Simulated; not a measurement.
Computed results, one entry a study.

### Structural relaxation of a frame of liquid (K,Li)2CO3 from 1000 K (114 atoms)

The cell holds 114 atoms: 19 C, 57 O, 14 K and 24 Li. Cell: a = 11.905 Å, b = 11.725 Å, c = 11.394 Å, α = 93.9°, β = 93.2°, γ = 89.7°. 14 K+, 24 Li+, 19 CO3 2- placed at random, at 1.9 g/cm^3; overlaps pushed apart, then 10 ps at 1400 K with harmonic planar carbonate ions with charges +1 on C and -1 on O; Joung-Cheatham ions (J. Phys. Chem. B 112, 9020 (2008)); charges of ions scaled by 0.8. Snapshot after 20 ps at 1000 K and fixed volume. The density is a measured one.; then relaxed.

```yaml
method: Kohn-Sham DFT, PBE, PAW (set soft_2), plane waves (and 1 further level or step)
program: unnamed code
settings_of_one_run: cutoff 420 eV, 1×1×1 k-mesh, Fermi-Dirac occupations, smearing width 0.025 eV, threads 4, repeats 1×1×1
cost: 4 runs, 20 min in all on 4 threads of AMD EPYC 7R43, shared host (the runs of this entry)
notes: One k-point samples the zone, so gaps and level spacings can miss the band edges. The highest filled and lowest empty levels differ by 3.89 eV (at Γ alone); a semilocal functional tends to put such gaps too low. In a disordered cell it changes from sample to sample and from frame to frame.
energy_change_in_the_relaxation: -236.5 meV/atom
r_m_s_displacement: 0.85 Å
largest_displacement: 2.09 Å
free_energy_per_atom: -558.0749 eV/atom
pressure: 0.002217 GPa
r_m_s_force_component: 0.00301 eV/Å
spacing_of_highest_filled_and_lowest_empty_level: 3.894 eV
wall_time_of_the_4_dft_runs: 20 min
```

Relaxation lowers the energy by 237 meV/atom and moves atoms by 0.85 Å r.m.s.; the r.m.s. force component goes from 2.5 to 0.0030 eV/Å, the pressure goes from 6.4 to 0.0022 GPa, and the gap from 1.78 to 3.89 eV. Displacements are taken in the final cell, so they leave out its strain. By the final cutoffs 48 of 253 bonded pairs parted and 43 joined. The cell shrank by 2.2 % in volume.

[Logs are printed without paths, hosts, clocks, repeated set-up lines and the standing remarks that a program may print on its own settings, such as how far it seeks lower states.]

[Hosts, paths, dates, database ids (printed as entryN), source tags and the programs' standing remarks are cut or masked in the printed files.]
